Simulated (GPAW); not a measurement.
## Dielectric function and optical constants of PbI2

Aim: the dielectric function of PbI2, and the optical constants that follow from it.

Main program and level: GPAW 26.7.0; DFT, LDA, plane-wave PAW (GPAW data sets), scalar-relativistic, RPA, optical limit.

### Step 1. The structure

The structure is trigonal, space group P-3m1 (No. 164). The conventional cell has a = 4.555 Å, b = 4.555 Å, c = 6.977 Å, α = 90.00°, β = 90.00°, γ = 120.00°. Nearest to Pb lie 6 I at 3.21 Å. Nearest to I lie 3 Pb at 3.21 Å. Farther neighbours and most contacts between anions are not listed.

Coordinates:

```cif
data_structure
_symmetry_space_group_name_H-M 'P-3m1'
_symmetry_Int_Tables_number 164
_cell_length_a 4.5550
_cell_length_b 4.5550
_cell_length_c 6.9770
_cell_angle_alpha 90.000
_cell_angle_beta 90.000
_cell_angle_gamma 120.000
_cell_volume 125.36
loop_
_atom_site_label
_atom_site_type_symbol
_atom_site_symmetry_multiplicity
_atom_site_Wyckoff_symbol
_atom_site_fract_x
_atom_site_fract_y
_atom_site_fract_z
_atom_site_occupancy
Pb1 Pb 1 a 0.00000 0.00000 0.00000 1
I1 I 2 d 0.66667 0.33333 0.73500 1
```

### Step 2. Ground state

The self-consistent density comes first; it also tells whether there is a gap, which decides the occupations and the need for a Drude term.

This step: DFT, LDA, plane-wave PAW (GPAW data sets), scalar-relativistic, ground state (GPAW 26.7.0).

Input file gs.py:

```python
from ase import Atoms
from ase.dft.bandgap import bandgap
from gpaw import GPAW, PW, FermiDirac

atoms = Atoms(['Pb', 'I', 'I'],
              cell=[[4.554999999978, 0.000000000000, 0.000000000000],
                    [-2.277499999989, 3.944745714219, 0.000000000000],
                    [0.000000000000, 0.000000000000, 6.977000000000]],
              scaled_positions=[[0.000000000000, 0.000000000000, 0.000000000000],
                                [0.666666666667, 0.333333333333, 0.735000000000],
                                [0.333333333333, 0.666666666667, 0.265000000000]],
              pbc=[True, True, True])
atoms.calc = GPAW(mode=PW(500), xc='LDA', kpts={'size': (6, 6, 4), 'gamma': True},
                  occupations=FermiDirac(0.05), maxiter=150, txt='gs.txt')
print('energy (eV)', atoms.get_potential_energy())
print('Fermi level (eV)', atoms.calc.get_fermi_level())
print('valence electrons', atoms.calc.get_number_of_electrons())
print('gap (eV)', bandgap(atoms.calc, output=None)[0])
print('direct gap (eV)', bandgap(atoms.calc, direct=True, output=None)[0])
atoms.calc.write('gs.gpw')
```

Started as:

```
$ OMP_NUM_THREADS=1 python gs.py
```

Numbers of over 12 decimals in the logs are rounded to 6 here.

Log:

```text
__  _  _
 | _ |_)|_||  |
 |__||  | ||/\| - 26.7.0

Versions:
  Python: 3.12.14
  ASE:    3.29.0
  Numpy:  2.5.5
  Scipy:  1.18.1
  Libxc:  7.0.0

Input parameters:
  mode=PW(ecut=500.0),
  kpts=MonkhorstPack(size=(6, 6, 4), gamma=True),
  maxiter=150,
  occupations=Occupations(name='fermi-dirac', width=0.05, fixmagmom=False),
  xc=XC(name='LDA')

Diagonalizing LCAO Hamiltonian
Converting LCAO to pw mode

             I

         I

       Pb

Atoms  # Å, Bohr magnetons
|   | symbol |         x |        y |        z |    initial magnetic moments |
| 0 |     Pb |  0.000000 | 0.000000 | 0.000000 | ( 0.0000,  0.0000,  0.0000) |
| 1 |      I |  2.277500 | 1.314915 | 5.128095 | ( 0.0000,  0.0000,  0.0000) |
| 2 |      I | -0.000000 | 2.629830 | 1.848905 | ( 0.0000,  0.0000,  0.0000) |

Unit cell  # Å
| periodic |         x |        y |        z |  lengths |     angles |
|      yes |  4.555000 | 0.000000 | 0.000000 | 4.555000 |  90.000000 |
|      yes | -2.277500 | 3.944746 | 0.000000 | 4.555000 |  90.000000 |
|      yes |  0.000000 | 0.000000 | 6.977000 | 6.977000 | 120.000000 |

Number of symmetries: 12
Symmetry operations  # r_c * U_cc + t_c -> r_c
|    | kind |            matrix            |
|  0 |  σ   |  1, 1, 0,  0,-1, 0,  0, 0, 1 |
|  1 |  S6  |  1, 1, 0, -1, 0, 0,  0, 0,-1 |
|  2 |  E   |  1, 0, 0,  0, 1, 0,  0, 0, 1 |
|  3 |  C2  |  1, 0, 0, -1,-1, 0,  0, 0,-1 |
|  4 |  C2  |  0, 1, 0,  1, 0, 0,  0, 0,-1 |
|  5 |  C3  |  0, 1, 0, -1,-1, 0,  0, 0, 1 |
|  6 |  S6  |  0,-1, 0,  1, 1, 0,  0, 0,-1 |
|  7 |  σ   |  0,-1, 0, -1, 0, 0,  0, 0, 1 |
|  8 |  σ   | -1, 0, 0,  1, 1, 0,  0, 0, 1 |
|  9 |  i   | -1, 0, 0,  0,-1, 0,  0, 0,-1 |
| 10 |  C3  | -1,-1, 0,  1, 0, 0,  0, 0, 1 |
| 11 |  C2  | -1,-1, 0,  0, 1, 0,  0, 0,-1 |

BZ-sampling:
  Number of BZ points: 144
  Number of IBZ points: 24

  Monkhorst-Pack size: [6, 6, 4]
  Monkhorst-Pack shift: [0.083333, 0.083333, 0.125]

K-points  # in reciprocal-cell coordinates
|     |                                coordinates |     weight |
|   0 | (  0.00000000,   0.00000000,   0.00000000) | 0.00694444 |
|   1 | (  0.00000000,   0.00000000,   0.25000000) | 0.01388889 |
|   2 | (  0.00000000,   0.00000000,   0.50000000) | 0.00694444 |
|   3 | (  0.16666667,   0.00000000,  -0.25000000) | 0.04166667 |
|   4 | (  0.16666667,   0.00000000,   0.00000000) | 0.04166667 |
|   5 | (  0.16666667,   0.00000000,   0.25000000) | 0.04166667 |
|   6 | (  0.16666667,   0.00000000,   0.50000000) | 0.04166667 |
|   7 | (  0.33333333,  -0.16666667,   0.00000000) | 0.04166667 |
|   8 | (  0.33333333,  -0.16666667,   0.25000000) | 0.08333333 |
|   9 | (  0.33333333,  -0.16666667,   0.50000000) | 0.04166667 |
| ... |                                            |            |
|  23 | (  0.50000000,   0.50000000,   0.50000000) | 0.02083333 |

Plane wave coefficients: 3200
Cutoff: 500.0 eV

Spin-components: 1 (collinear spins)
Bands:           17
Projectors:      16
Spin-degeneracy: 2
Datatype:        complex128

Parallelization:
  kpt:    1
  domain: 1
  band:   1

Density:
  Valence electrons: 28.0
  Components: 1
  Grid points: [24 24 36]
  Charge: 0.0  # |e|

Potential:
  Grid points: [24 24 36]

species:
  Pb:
    name:    Lead
    id:
    Z:       82.0
    valence: 14
    core:    68
    charge:  0.0  # [|e|]
    compensation charges:
      type: gauss
      rc: 0.38  # [Å]
      lmax: 2
    cutoffs:
      filter: 2.36  # [Å]
      core: 2.43  # [Å]
    projectors
    | kind |    occ | energy [eV] | rcut [Å] |
    |   6s |  2.000 |     -12.249 |    1.259 |
    |   6p |  2.000 |      -3.713 |    1.275 |
    |   5d | 10.000 |     -21.326 |    1.217 |
    |    s |        |      14.962 |    1.259 |
    |    p |        |      23.498 |    1.275 |
    |    d |        |       5.885 |    1.217 |

    Using partial waves for Pb as LCAO basis

  I:
    name:    Iodine
    id:
    Z:       53.0
    valence: 7
    core:    46
    charge:  0.0  # [|e|]
    compensation charges:
      type: gauss
      rc: 0.37  # [Å]
      lmax: 2
    cutoffs:
      filter: 2.06  # [Å]
      core: 2.90  # [Å]
    projectors
    | kind |    occ | energy [eV] | rcut [Å] |
    |   5s |  2.000 |     -17.626 |    1.164 |
    |   5p |  5.000 |      -7.241 |    1.164 |
    |    s |        |       9.585 |    1.164 |
    |    p |        |      19.970 |    1.164 |
    |    d |        |       0.000 |    1.164 |

    Using partial waves for I as LCAO basis

Reference energy: -953737.904088  # eV

eigensolver:
  PPCG
  Converge bands: occupied
  niter=2

density mixing:
  MSR1-Mixer
  Pratt-step length: 0.05
  Maximum mixing coefficient: 0.75
  Old densities: 10
  SVD Regularization: 0.005
  Good broyden scale: 1.0
  Trust region scale: 1.0
  Backstep threshold: 4.0
  History deletion threshold: 6.0
  Fourier metric: weight=20.0, sigma=0.015

occupation numbers:
  Fermi-Dirac:
    width: 0.0500  # eV

poisson solver:
  ecut: 4000.0  # eV

xc functional:
  name: None

convergence criteria:
- Maximum [total energy] change in last 3 cyles: 0.0005 eV / valence electron
- Maximum integral of absolute [dens]ity change: 0.0001 electrons / valence electron
- Maximum integral of absolute [eigenst]ate change: 4e-08 eV^2 / valence electron
maximum number of iterations: 150

SCF iterations
|iter     |      energy | eigst |  dens |
|iter:   1||  -10.417363 | -0.18 |       |
|iter:   2||  -10.382324 | -1.88 | -1.40 |
|iter:   3||  -10.262065 | -2.01 | -1.45 |
|iter:   4||  -10.256383 | -3.60 | -1.89 |
|iter:   5||  -10.256310c| -4.63 | -2.41 |
|iter:   6||  -10.256302c| -5.69 | -3.20 |
|iter:   7||  -10.256303c| -6.56 | -3.74 |
|iter:   8||  -10.256303c| -7.46c| -4.21c|

Converged in 8 steps
SCF loop duration: 12.600 s (1.575 s/step)
Energy contributions relative to reference atoms: (reference = -953737.904088)

Energy contributions:
  Kinetic:          16.500641
  Coulomb:         -17.533133
  Zero:             -0.062210
  External:          0.000000
  Xc:               -9.161602
  Entropy:          -0.000000
  Spinorbit:         0.000000
  ----------------------------
  Free energy:     -10.256303
  Extrapolated:    -10.256303

dipole moment: (-9.675155, -16.757860, -29.639322)  # |e|*Ang

Fermi level: 3.481
Eigenvalues  # (at kpt = [0.000, 0.000, 0.000])
| band index |      eig [eV] | occ [0-2] |
|          0 |       -13.628 |     2.000 |
|        ... |               |           |
|          6 |        -9.146 |     2.000 |
|          7 |        -4.562 |     2.000 |
|          8 |         1.187 |     2.000 |
|          9 |         1.372 |     2.000 |
|         10 |         1.372 |     2.000 |
|         11 |         1.477 |     2.000 |
|         12 |         1.477 |     2.000 |
|         13 |         1.689 |     2.000 |
|         14 |         4.688 |     0.000 |
|         15 |         5.644 |     0.000 |
|         16 |         5.644 |     0.000 |

Gap: 2.019 eV
Transition (v -> c):
  (s=0, k=2, n=13, [0.00, 0.00, 0.50]) -> (s=0, k=2, n=14, [0.00, 0.00, 0.50])
No difference between direct/indirect transitions

--- standard output ---
energy (eV) -10.256303
Fermi level (eV) 3.480789
valence electrons 28.0
gap (eV) 2.018675
direct gap (eV) 2.018675
```

Run time: 14 s. Hardware: 1 thread of Arm Neoverse V2, shared host; peak memory 0.18 GiB.

This step gave:

```
energy                 : -10.26 eV
Fermi energy           : 3.481 eV
gap on the k-mesh      : 2.019 eV
direct gap on the mesh : 2.019 eV
electrons              : 28
```

There is a gap, 2.02 eV on this mesh (points off the mesh can give less), so no carriers' term is needed.

### Step 3. Bands for the response

The response needs many more empty bands than the density does.

This step: DFT, LDA, plane-wave PAW (GPAW data sets), scalar-relativistic, bands at fixed density (GPAW 26.7.0).

Input file nscf.py:

```python
from ase.dft.bandgap import bandgap
from gpaw import GPAW, FermiDirac

calc = GPAW('gs.gpw').fixed_density(kpts={'size': (12, 12, 6), 'gamma': True}, nbands=78, convergence={'bands': 72},
                                    occupations=FermiDirac(0.001), txt='nscf.txt')
print('gap (eV)', bandgap(calc, output=None)[0])
print('direct gap (eV)', bandgap(calc, direct=True, output=None)[0])
print('top band over the Fermi level (eV)', min(calc.get_eigenvalues(kpt=k)[71] for k in range(len(calc.get_ibz_k_points()))) - calc.get_fermi_level())
calc.write('full.gpw', mode='all')
```

Started as:

```
$ OMP_NUM_THREADS=1 python nscf.py
```

Log:

```text
Diagonalizing LCAO Hamiltonian
Converting LCAO to pw mode
convergence criteria:
- Maximum integral of absolute [eigenst]ate change: 4e-08 eV^2 / valence electron
maximum number of iterations: 150

SCF iterations
|iter     |      energy | eigst |  dens |
|iter:   1||             | +3.85 |       |
|iter:   2||             | +2.60 |       |
|iter:   3||             | +1.70 |       |
|iter:   4||             | +0.82 |       |
|iter:   5||             | +0.23 |       |
|iter:   6||             | -0.28 |       |
|iter:   7||             | -0.73 |       |
|iter:   8||             | -1.17 |       |
|iter:   9||             | -1.60 |       |
|iter:  10||             | -2.08 |       |
|iter:  11||             | -2.54 |       |
|iter:  12||             | -3.07 |       |
|iter:  13||             | -3.55 |       |
|iter:  14||             | -4.07 |       |
|iter:  15||             | -4.56 |       |
|iter:  16||             | -5.05 |       |
|iter:  17||             | -5.50 |       |
|iter:  18||             | -5.97 |       |
|iter:  19||             | -6.40 |       |
|iter:  20||             | -6.81 |       |
|iter:  21||             | -7.15 |       |
|iter:  22||             | -7.44c|       |
SCF steps: 22
  __  _  _
 | _ |_)|_||  |
 |__||  | ||/\| - 26.7.0

Versions:
  Python: 3.12.14
  ASE:    3.29.0
  Numpy:  2.5.5
  Scipy:  1.18.1
  Libxc:  7.0.0

Input parameters:
  mode=PW(ecut=500.0),
  convergence={'bands': 72},
  gpts=array([24, 24, 36]),
  kpts=MonkhorstPack(size=(12, 12, 6), gamma=True),
  maxiter=150,
  nbands=78,
  occupations=Occupations(name='fermi-dirac', width=0.001, fixmagmom=False),
  parallel={},
  xc=XC(name='LDA')

--- standard output ---
gap (eV) 2.018675
direct gap (eV) 2.018675
top band over the Fermi level (eV) 29.295273
```

Run time: 12 min. Hardware: 1 thread; peak memory 0.63 GiB.

### Step 4. Dielectric function, RPA

Transitions between filled and empty bands, summed over the zone, give the optical response, so mesh, band count and broadening shape it.

The induced potential is part of this response.

This step: DFT, LDA, plane-wave PAW (GPAW data sets), scalar-relativistic, RPA, optical limit (GPAW 26.7.0).

Input file df.py:

```python
from gpaw.response.df import DielectricFunction

df = DielectricFunction('full.gpw', frequencies={'type': 'nonlinear', 'domega0': 0.03, 'omega2': 8},
                        ecut=80,
                        eta=0.1,
                        nbands=72,
                        txt='df.txt')
for direction in ['x', 'z']:
    df.get_dielectric_function(xc='RPA', direction=direction, filename=f'df_{direction}.csv')
```

Started as:

```
$ OMP_NUM_THREADS=1 python df.py
```

Log:

```text
Using integrator: PointIntegrator
NonLinearFrequencyDescriptor(from 0.000 to 49.462 eV, 464 points)
Nonperiodic BCs:  [False False False]
Using integrator: PointIntegrator
NonLinearFrequencyDescriptor(from 0.000 to 49.462 eV, 464 points)
Nonperiodic BCs:  [False False False]

Calculating chi0 body with:
    Ground state adapter containing:
    Number of spins: 1
    Number of kpoints: 864
    Number of irreducible kpoints: 100
    Number of completely occupied states: 14
    Number of partially occupied states: 14

    Linear response parametrization:
    q_c: [0.0, 0.0, 0.0]
    Number of frequency points: 464
    Planewave cutoff: 80.0
    Number of bands: 72
    Number of planewaves: 197
    Broadening (eta): 0.1

Integrating chi0 body.

Symmetries of q_c:
    Direct symmetries (Uq -> q): 12
    Indirect symmetries (TUq -> q): 0
In total 12 allowed symmetries.

100 groups of equivalent kpoints. 88.425926% reduction.

Integral kind: spectral function

Calculating chi0 optical extensions with:
    Ground state adapter containing:
    Number of spins: 1
    Number of kpoints: 864
    Number of irreducible kpoints: 100
    Number of completely occupied states: 14
    Number of partially occupied states: 14

    Linear response parametrization:
    Number of frequency points: 464
    Planewave cutoff: 80.0
    Number of bands: 72
    Number of planewaves: 197
    Broadening (eta): 0.1
Integrating chi0 head and wings.

Symmetries of q_c:
    Direct symmetries (Uq -> q): 12
    Indirect symmetries (TUq -> q): 0
In total 12 allowed symmetries.

100 groups of equivalent kpoints. 88.425926% reduction.

Integral kind: spectral function wings
```

Wall time 79 s (1 thread); peak memory 1.1 GiB.

This step gave:

```
electronic dielectric constant ε∞, mean over x, y and z (by symmetry where fewer were run) : 6.033
main peak of Im epsilon, first axis                                                        : 3.862 eV
```

(Part 1 of 2 ends here.)

[Machine, clock and banner lines and Python warnings are left out of the logs.]

[Logs are printed without paths, hosts, clocks, repeated set-up lines and the standing remarks that a program may print on its own settings, such as how far it seeks lower states.]

[Hosts, paths, dates, database ids (printed as entryN), source tags and the programs' standing remarks are cut or masked in the printed files.]
